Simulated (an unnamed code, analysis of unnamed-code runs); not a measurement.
**Preparing SrClF (P4/nmm) as a host crystal**

Aim: the runs on the perfect crystal SrClF (P4/nmm) that a defect calculation needs first.

Program: the unnamed code. Level of theory: plane-wave PAW DFT, LDA; relaxation of the defect-free supercell from its symmetric sites, in the first sound run; inputs show where later runs differ. Results are calculated unless marked as measured.

### Step 1. The starting structure

The cell holds 108 atoms: 36 Sr, 36 Cl and 36 F. Cell: a = 12.054 Å, b = 12.054 Å, c = 13.596 Å, α = 90.0°, β = 90.0°, γ = 90.0°.

### Step 2. Defect free supercell relaxed from its symmetric sites

This cell, the one that will hold the defects, is built from the relaxed host. Its coarser k-points can move the atoms a little, so it is relaxed from the symmetric sites, as the reference for the test of stability.

pristine.symmetric/input.yaml

```yaml
crystal:
  lattice:
    - [12.0543866765, 0.0, 0.0]
    - [0.0, 12.0543866765, 0.0]
    - [0.0, 0.0, 13.5964275676]
  atoms:
    - { symbol: Sr, position: [0.0, 0.1666666667, 0.3990293767] }
    - { symbol: Sr, position: [0.1666666667, 0.0, 0.1009706233] }
    - { symbol: Cl, position: [0.1666666667, 0.0, 0.321947629] }
    - { symbol: Cl, position: [0.0, 0.1666666667, 0.178052371] }
    - { symbol: F, position: [0.1666666667, 0.1666666667, 0.0] }
    - { symbol: F, position: [0.0, 0.0, 0.0] }
    - { symbol: Sr, position: [0.0, 0.1666666667, 0.8990293767] }
    - { symbol: Sr, position: [0.1666666667, 0.0, 0.6009706233] }
    - { symbol: Cl, position: [0.1666666667, 0.0, 0.821947629] }
    - { symbol: Cl, position: [0.0, 0.1666666667, 0.678052371] }
    - { symbol: F, position: [0.1666666667, 0.1666666667, 0.5] }
    - { symbol: F, position: [0.0, 0.0, 0.5] }
    - { symbol: Sr, position: [0.0, 0.5, 0.3990293767] }
    - { symbol: Sr, position: [0.1666666667, 0.3333333333, 0.1009706233] }
    - { symbol: Cl, position: [0.1666666667, 0.3333333333, 0.321947629] }
    - { symbol: Cl, position: [0.0, 0.5, 0.178052371] }
    - { symbol: F, position: [0.1666666667, 0.5, 0.0] }
    - { symbol: F, position: [0.0, 0.3333333333, 0.0] }
    - { symbol: Sr, position: [0.0, 0.5, 0.8990293767] }
    - { symbol: Sr, position: [0.1666666667, 0.3333333333, 0.6009706233] }
    - { symbol: Cl, position: [0.1666666667, 0.3333333333, 0.821947629] }
    - { symbol: Cl, position: [0.0, 0.5, 0.678052371] }
    - { symbol: F, position: [0.1666666667, 0.5, 0.5] }
    - { symbol: F, position: [0.0, 0.3333333333, 0.5] }
    - { symbol: Sr, position: [0.0, 0.8333333333, 0.3990293767] }
    - { symbol: Sr, position: [0.1666666667, 0.6666666667, 0.1009706233] }
    - { symbol: Cl, position: [0.1666666667, 0.6666666667, 0.321947629] }
    - { symbol: Cl, position: [0.0, 0.8333333333, 0.178052371] }
    - { symbol: F, position: [0.1666666667, 0.8333333333, 0.0] }
    - { symbol: F, position: [0.0, 0.6666666667, 0.0] }
[... 72 atom lines left out ...]
    - { symbol: Sr, position: [0.6666666667, 0.8333333333, 0.8990293767] }
    - { symbol: Sr, position: [0.8333333333, 0.6666666667, 0.6009706233] }
    - { symbol: Cl, position: [0.8333333333, 0.6666666667, 0.821947629] }
    - { symbol: Cl, position: [0.6666666667, 0.8333333333, 0.678052371] }
    - { symbol: F, position: [0.8333333333, 0.8333333333, 0.5] }
    - { symbol: F, position: [0.6666666667, 0.6666666667, 0.5] }
basis:
  ecutwfc: 420
  xc_grid: 2
hamiltonian:
  xc: lda
kpoints:
  mp_grid: { grid: [1, 1, 1] }
scf:
  occupations: { method: fermi_dirac, width: 0.01 }
  max_iter: 80
output:
  forces: true
relax:
  f_tol: 0.01
  max_steps: 60
  escape_saddle: false
checkpoint:
  write: "../pristine.symmetric.run"
  compress: false
  write_wavefunctions: false
  write_every: 100000
```

Command:

```
$ dft run input.yaml --threads 4 --pin off --max-ram 15073MiB --backend cpu --events-out ev --progress --plain --runs-dir out
```

Numbers of over 12 decimals in the logs are rounded to 6 here.

Log:

```text
[... repeated set-up lines and file paths are left out, and long positions are rounded to six places ...]
Engine: dft, aarch64-unknown-linux-gnu
Pseudopotentials: kind: paw
Pseudopotential: Sr, paw, valence charge 10, recommended cutoff 420 eV (normal), Sr.paw
Pseudopotential: Cl, paw, valence charge 7, recommended cutoff 420 eV (normal), Cl.paw
Pseudopotential: F, paw, valence charge 7, recommended cutoff 420 eV (normal), F.paw
Functional definition: SPW92
  exchange = slater_x
  correlation = pw_c
Crystal: 108 atoms, lattice volume = 1975.673 Å³
Basis set: ecut = 420 eV, 38661 PW (Γ), exchange–correlation on 162×162×192 points (8 copies of the dense FFT grid, shifted against one another)
Bands: 540, of which v1, the nominal top of the filled ones, is band 432 counted from 1 (431 counted from 0)
Symmetry: 288 space group operations
Space group: P4/nmm (ITA 129), of the structure as read, at distance tolerance 1.3e-4 Å
k-points: 1
Non-local potential: Sr, projectors of the file, l = 0: 3, l = 1: 2, l = 2: 2
Non-local potential: Cl, projectors of the file, l = 0: 2, l = 1: 2, l = 2: 2
Non-local potential: F, projectors of the file, l = 0: 2, l = 1: 2, l = 2: 1
PAW form: soft (Blöchl's): semilocal exchange-correlation on the pseudo side does not see the compensation charge
PAW frozen core: Sr, regenerated for the run's functional, and the local potential with it (the file was generated under x = pbe(κ = 0.804, μ = 0.219515), c = pbe(β = 0.066725))
PAW frozen core: Cl, regenerated for the run's functional, and the local potential with it (the file was generated under x = pbe(κ = 0.804, μ = 0.219515), c = pbe(β = 0.066725))
PAW frozen core: F, regenerated for the run's functional, and the local potential with it (the file was generated under x = pbe(κ = 0.804, μ = 0.219515), c = pbe(β = 0.066725))
PAW one-centre angular grid: Sr, 110 points (default); XC on 64 Gauss nodes
PAW one-centre angular grid: Cl, 110 points (default); XC on 64 Gauss nodes
PAW one-centre angular grid: F, 110 points (default); XC on 64 Gauss nodes
Initial density: superposition of atomic densities (neutral atoms: chi_scale 0, normalization atom), corrected by the library's trained network
Initial wavefunctions: pseudopotential atomic-orbital guess
Functional: x = slater, c = lda
SCF iter   1: F=—  HF=-190419.394502 eV  |F-HF|=—  |Δ(HF+E_count)|=         —  Δρ=1.35e-2  dr2=2.71e0  ethr=1.77e-3  ⟨swp⟩=8.0  Hψ=2861  notcnv=0  defer=45
preconditioner: auto → Resta (q_TF=auto, 2.377 Å⁻¹)  ε∞=3.3  [insulator: Δε(μ)=5.391 eV  Ē_g=15.586 eV  σ=0.010 eV  W_gap=1.00  n_scr=470 (ndim 8)  ℏωp=23.5 eV  f_vac=0.000  D(μ)=0.00/eV (n_scr^D=0)  ε∞_Penn≈3.3]
SCF iter   2: F=—  HF=-190418.692412 eV  |F-HF|=—  |Δ(HF+E_count)|=   7.02e-1  Δρ=4.70e-3  dr2=2.20e-1  ethr=3.14e-4  ⟨swp⟩=2.0  Hψ=1021  notcnv=0  defer=99
SCF iter   3: F=—  HF=-190418.642736 eV  |F-HF|=—  |Δ(HF+E_count)|=   4.97e-2  Δρ=2.03e-3  dr2=5.45e-2  ethr=2.55e-5  ⟨swp⟩=3.0  Hψ=837  notcnv=0  defer=104
SCF iter   4: F=—  HF=-190418.633208 eV  |F-HF|=—  |Δ(HF+E_count)|=   9.53e-3  Δρ=8.15e-4  dr2=1.15e-2  ethr=6.30e-6  ⟨swp⟩=1.0  Hψ=436  notcnv=0  defer=104
SCF iter   5: F=—  HF=-190418.630497 eV  |F-HF|=—  |Δ(HF+E_count)|=   2.71e-3  Δρ=1.56e-4  dr2=4.53e-4  ethr=1.33e-6  ⟨swp⟩=2.0  Hψ=554  notcnv=0  defer=104
SCF iter   6: F=—  HF=-190418.635545 eV  |F-HF|=—  |Δ(HF+E_count)|=   5.05e-3  Δρ=1.53e-5  dr2=4.26e-6  ethr=5.25e-8  ⟨swp⟩=2.0  Hψ=688  notcnv=0  defer=104
SCF iter   7: F=-190418.635545 eV  HF=-190418.635545 eV  |F-HF|=2.18e-8  |Δ(HF+E_count)|=   6.02e-7  Δρ=2.77e-6  dr2=1.25e-7  ethr=2.89e-10  ⟨swp⟩=4.0  Hψ=1624  notcnv=0
SCF 1 converged in 7 iterations: F = -190418.635545 eV  dr2 = 1.25e-7
  greatest PAW one-centre occupation: 0.987 electrons in one spin orbital (limit 2), on the Sr atom at site 103 (counted from 0), in its partial waves of l = 0
relax step   1: F+E_penalty+E_count = -190418.63554527 eV  Δ(F+E_penalty+E_count) = +0.000e0 eV  max|allowed force component| = 1.786e-3 eV/Å  Δτ_max = 0.0000 Å  (7 SCF iters, dr2 threshold 2.50e-6 eV, accepted)
Initial density: handed on by an earlier stage of this run
Initial wavefunctions: those handed on with the density
iter 1 solved again at ethr=1.50e-11 eV; its pass at ethr=3.10e-3 eV (dr2=1.30e-7 eV) is discarded
SCF iter   1: F=—  HF=-190418.635545 eV  |F-HF|=—  |Δ(HF+E_count)|=         —  Δρ=2.75e-6  dr2=1.25e-7  ethr=1.50e-11  ⟨swp⟩=1.0  Hψ=1542  notcnv=0  defer=104
SCF iter   2: F=-190418.635545 eV  HF=-190418.635545 eV  |F-HF|=3.49e-10  |Δ(HF+E_count)|=   6.87e-9  Δρ=1.33e-6  dr2=4.09e-8  ethr=1.16e-11  ⟨swp⟩=2.0  Hψ=1744  notcnv=0
SCF 2 converged in 2 iterations: F = -190418.635545 eV  dr2 = 4.09e-8
relax step   2: F+E_penalty+E_count = -190418.63554528 eV  Δ(F+E_penalty+E_count) = -1.467e-8 eV  max|allowed force component| = 1.786e-3 eV/Å  Δτ_max = 0.0000 Å  (2 SCF iters, accepted)
SCF converged after 2 iterations
Free energy (F): -190418.635545 eV
Harris-Foulkes:  -190418.635545 eV  (|F-HF|=3.49e-10)
Internal energy: -190418.635545 eV  (E = F + TS)
E sigma→0 (E₀):  -190418.635545 eV
Fermi energy:    7.908861 eV
--- Per-component energies (eV) ---
  E_band       = -3917.834022
  E_kinetic    = 22144.309175
  E_local      = -53688.783598  (includes V_loc(G=0)·N_el)
  E_nonlocal   = 11241.998146
  E_hartree    = 17119.748890
  E_xc         = -12876.288827
  E_vxc        = -13935.174507  (∫ρ·V_xc dr)
  E_paw        = -122762.069770  (= ΣΔE_a)
  E_vpaw       = -3919.766707  (= ΣTr[D̂ρ^β])
  E_aug_tail   = 0.076861  (compensation charges beyond the density's cutoff)
  E_ewald      = -51619.150060
  E_core_change = 21.523639  (= ΣΔE_core)
  E_smearing   = -0.000000  (= −TS)
  E_closure    = -0.000000  (closes the sum)
  Σ components = -190418.635545   (vs F -190418.635545, Δ=0.00e0)
--- Forces (eV/Å), atoms counted from 1 ---
  atom   1  Sr    -0.00000000     0.00000000    -0.00171785
  atom   2  Sr    -0.00000000     0.00000000     0.00171785
  atom   3  Cl     0.00000000     0.00000000    -0.00178590
  atom   4  Cl    -0.00000000    -0.00000000     0.00178590
  atom   5  F      0.00000000    -0.00000000     0.00000000
  atom   6  F      0.00000000    -0.00000000     0.00000000
  atom   7  Sr    -0.00000000     0.00000000    -0.00171785
  atom   8  Sr    -0.00000000     0.00000000     0.00171785
  atom   9  Cl     0.00000000     0.00000000    -0.00178590
  atom  10  Cl    -0.00000000    -0.00000000     0.00178590
  atom  11  F      0.00000000    -0.00000000     0.00000000
  atom  12  F      0.00000000     0.00000000    -0.00000000
  atom  13  Sr    -0.00000000     0.00000000    -0.00171785
[...]
atom  33  Cl     0.00000000     0.00000000    -0.00178590
  atom  34  Cl    -0.00000000    -0.00000000     0.00178590
  atom  35  F      0.00000000    -0.00000000     0.00000000
  atom  36  F      0.00000000    -0.00000000    -0.00000000
  atom  37  Sr    -0.00000000     0.00000000    -0.00171785
  atom  38  Sr    -0.00000000     0.00000000     0.00171785
  atom  39  Cl    -0.00000000     0.00000000    -0.00178590
  atom  40  Cl    -0.00000000    -0.00000000     0.00178590
[...]
atom  97  Sr    -0.00000000     0.00000000    -0.00171785
  atom  98  Sr    -0.00000000     0.00000000     0.00171785
  atom  99  Cl     0.00000000     0.00000000    -0.00178590
  atom 100  Cl    -0.00000000     0.00000000     0.00178590
  atom 101  F      0.00000000    -0.00000000     0.00000000
  atom 102  F      0.00000000    -0.00000000    -0.00000000
  atom 103  Sr    -0.00000000     0.00000000    -0.00171785
  atom 104  Sr    -0.00000000     0.00000000     0.00171785
  atom 105  Cl     0.00000000    -0.00000000    -0.00178590
  atom 106  Cl    -0.00000000    -0.00000000     0.00178590
  atom 107  F      0.00000000     0.00000000     0.00000000
  atom 108  F      0.00000000     0.00000000    -0.00000000
  max |Σ_I F_I| component: 3.47e-18 eV/Å
--- Relaxed structure (2 steps of the walk, 2 accepted, 0 SCFs on fresh bases) ---
  F+E_penalty+E_count = -190418.63554528 eV   max|allowed force component| = 1.786e-3 eV/Å
  atoms:
    - { symbol: Sr, position: [0.0, 0.166667, 0.3990293767] }
    - { symbol: Sr, position: [0.166667, 0.0, 0.1009706233] }
    - { symbol: Cl, position: [0.166667, 0.0, 0.321947629] }
    - { symbol: Cl, position: [0.0, 0.166667, 0.178052371] }
    - { symbol: F, position: [0.166667, 0.166667, 0.0] }
    - { symbol: F, position: [0.0, 0.0, 0.0] }
    - { symbol: Sr, position: [0.0, 0.166667, 0.8990293767] }
    - { symbol: Sr, position: [0.166667, 0.0, 0.600971] }
    - { symbol: Cl, position: [0.166667, 0.0, 0.821947629] }
    - { symbol: Cl, position: [0.0, 0.166667, 0.678052] }
    - { symbol: F, position: [0.166667, 0.166667, 0.5] }
    - { symbol: F, position: [0.0, 0.0, 0.5] }
    - { symbol: Sr, position: [0.0, 0.500000, 0.3990293767] }
    - { symbol: Sr, position: [0.166667, 0.333333, 0.1009706233] }
    - { symbol: Cl, position: [0.166667, 0.333333, 0.321947629] }
    - { symbol: Cl, position: [0.0, 0.500000, 0.178052371] }
    - { symbol: F, position: [0.166667, 0.500000, 0.0] }
    - { symbol: F, position: [0.0, 0.333333, 0.0] }
    - { symbol: Sr, position: [0.0, 0.500000, 0.8990293767] }
    - { symbol: Sr, position: [0.166667, 0.333333, 0.600971] }
    - { symbol: Cl, position: [0.166667, 0.333333, 0.821947629] }
    - { symbol: Cl, position: [0.0, 0.500000, 0.678052] }
    - { symbol: F, position: [0.166667, 0.500000, 0.5] }
    - { symbol: F, position: [0.0, 0.333333, 0.5] }
    - { symbol: Sr, position: [0.0, 0.833333, 0.3990293767] }
    - { symbol: Sr, position: [0.166667, 0.666667, 0.1009706233] }
    - { symbol: Cl, position: [0.166667, 0.666667, 0.321947629] }
    - { symbol: Cl, position: [0.0, 0.833333, 0.178052371] }
    - { symbol: F, position: [0.166667, 0.833333, 0.0] }
    - { symbol: F, position: [0.0, 0.666667, 0.0] }
    - { symbol: Sr, position: [0.0, 0.833333, 0.8990293767] }
    - { symbol: Sr, position: [0.166667, 0.666667, 0.600971] }
    - { symbol: Cl, position: [0.166667, 0.666667, 0.821947629] }
    - { symbol: Cl, position: [0.0, 0.833333, 0.678052] }
    - { symbol: F, position: [0.166667, 0.833333, 0.5] }
    - { symbol: F, position: [0.0, 0.666667, 0.5] }
    - { symbol: Sr, position: [0.333333, 0.166667, 0.3990293767] }
    - { symbol: Sr, position: [0.500000, 0.0, 0.1009706233] }
    - { symbol: Cl, position: [0.500000, 0.0, 0.321947629] }
    - { symbol: Cl, position: [0.333333, 0.166667, 0.178052371] }
    - { symbol: F, position: [0.500000, 0.166667, 0.0] }
    - { symbol: F, position: [0.333333, 0.0, 0.0] }
    - { symbol: Sr, position: [0.333333, 0.166667, 0.8990293767] }
    - { symbol: Sr, position: [0.500000, 0.0, 0.600971] }
    - { symbol: Cl, position: [0.500000, 0.0, 0.821947629] }
    - { symbol: Cl, position: [0.333333, 0.166667, 0.678052] }
    - { symbol: F, position: [0.500000, 0.166667, 0.5] }
    - { symbol: F, position: [0.333333, 0.0, 0.5] }
    - { symbol: Sr, position: [0.333333, 0.500000, 0.3990293767] }
    - { symbol: Sr, position: [0.500000, 0.333333, 0.1009706233] }
    - { symbol: Cl, position: [0.500000, 0.333333, 0.321947629] }
    - { symbol: Cl, position: [0.333333, 0.500000, 0.178052371] }
    - { symbol: F, position: [0.500000, 0.500000, 0.0] }
    - { symbol: F, position: [0.333333, 0.333333, 0.0] }
    - { symbol: Sr, position: [0.333333, 0.500000, 0.8990293767] }
    - { symbol: Sr, position: [0.500000, 0.333333, 0.600971] }
    - { symbol: Cl, position: [0.500000, 0.333333, 0.821947629] }
    - { symbol: Cl, position: [0.333333, 0.500000, 0.678052] }
    - { symbol: F, position: [0.500000, 0.500000, 0.5] }
    - { symbol: F, position: [0.333333, 0.333333, 0.5] }
    - { symbol: Sr, position: [0.333333, 0.833333, 0.3990293767] }
    - { symbol: Sr, position: [0.500000, 0.666667, 0.1009706233] }
    - { symbol: Cl, position: [0.500000, 0.666667, 0.321947629] }
    - { symbol: Cl, position: [0.333333, 0.833333, 0.178052371] }
    - { symbol: F, position: [0.500000, 0.833333, 0.0] }
    - { symbol: F, position: [0.333333, 0.666667, 0.0] }
    - { symbol: Sr, position: [0.333333, 0.833333, 0.8990293767] }
    - { symbol: Sr, position: [0.500000, 0.666667, 0.600971] }
    - { symbol: Cl, position: [0.500000, 0.666667, 0.821947629] }
    - { symbol: Cl, position: [0.333333, 0.833333, 0.678052] }
    - { symbol: F, position: [0.500000, 0.833333, 0.5] }
    - { symbol: F, position: [0.333333, 0.666667, 0.5] }
    - { symbol: Sr, position: [0.666667, 0.166667, 0.3990293767] }
    - { symbol: Sr, position: [0.833333, 0.0, 0.1009706233] }
    - { symbol: Cl, position: [0.833333, 0.0, 0.321947629] }
    - { symbol: Cl, position: [0.666667, 0.166667, 0.178052371] }
    - { symbol: F, position: [0.833333, 0.166667, 0.0] }
    - { symbol: F, position: [0.666667, 0.0, 0.0] }
    - { symbol: Sr, position: [0.666667, 0.166667, 0.8990293767] }
    - { symbol: Sr, position: [0.833333, 0.0, 0.600971] }
    - { symbol: Cl, position: [0.833333, 0.0, 0.821947629] }
    - { symbol: Cl, position: [0.666667, 0.166667, 0.678052] }
    - { symbol: F, position: [0.833333, 0.166667, 0.5] }
    - { symbol: F, position: [0.666667, 0.0, 0.5] }
    - { symbol: Sr, position: [0.666667, 0.500000, 0.3990293767] }
    - { symbol: Sr, position: [0.833333, 0.333333, 0.1009706233] }
    - { symbol: Cl, position: [0.833333, 0.333333, 0.321947629] }
    - { symbol: Cl, position: [0.666667, 0.500000, 0.178052371] }
    - { symbol: F, position: [0.833333, 0.500000, 0.0] }
    - { symbol: F, position: [0.666667, 0.333333, 0.0] }
    - { symbol: Sr, position: [0.666667, 0.500000, 0.8990293767] }
    - { symbol: Sr, position: [0.833333, 0.333333, 0.600971] }
    - { symbol: Cl, position: [0.833333, 0.333333, 0.821947629] }
    - { symbol: Cl, position: [0.666667, 0.500000, 0.678052] }
    - { symbol: F, position: [0.833333, 0.500000, 0.5] }
    - { symbol: F, position: [0.666667, 0.333333, 0.5] }
    - { symbol: Sr, position: [0.666667, 0.833333, 0.3990293767] }
    - { symbol: Sr, position: [0.833333, 0.666667, 0.1009706233] }
    - { symbol: Cl, position: [0.833333, 0.666667, 0.321947629] }
    - { symbol: Cl, position: [0.666667, 0.833333, 0.178052371] }
    - { symbol: F, position: [0.833333, 0.833333, 0.0] }
    - { symbol: F, position: [0.666667, 0.666667, 0.0] }
    - { symbol: Sr, position: [0.666667, 0.833333, 0.8990293767] }
    - { symbol: Sr, position: [0.833333, 0.666667, 0.600971] }
    - { symbol: Cl, position: [0.833333, 0.666667, 0.821947629] }
    - { symbol: Cl, position: [0.666667, 0.833333, 0.678052] }
    - { symbol: F, position: [0.833333, 0.833333, 0.5] }
    - { symbol: F, position: [0.666667, 0.666667, 0.5] }
```

It took 37 s on 4 threads of Arm Neoverse V1, shared host; peak memory 2.6 GiB; 2.4 min of CPU time.

No atom moved by 0.005 Å in the relaxation.

(Part 1 of 2 ends here.)

[Logs are printed without paths, hosts, clocks, repeated set-up lines and the standing remarks that a program may print on its own settings, such as how far it seeks lower states.]

[Hosts, paths, dates, database ids (printed as entryN), source tags and the programs' standing remarks are cut or masked in the printed files.]

[Runs of the host that timed out are not shown.]

[For some hosts the program warned that the k-mesh of the response run may be too coarse for force constants and the static dielectric constant; such warnings are not always shown.]
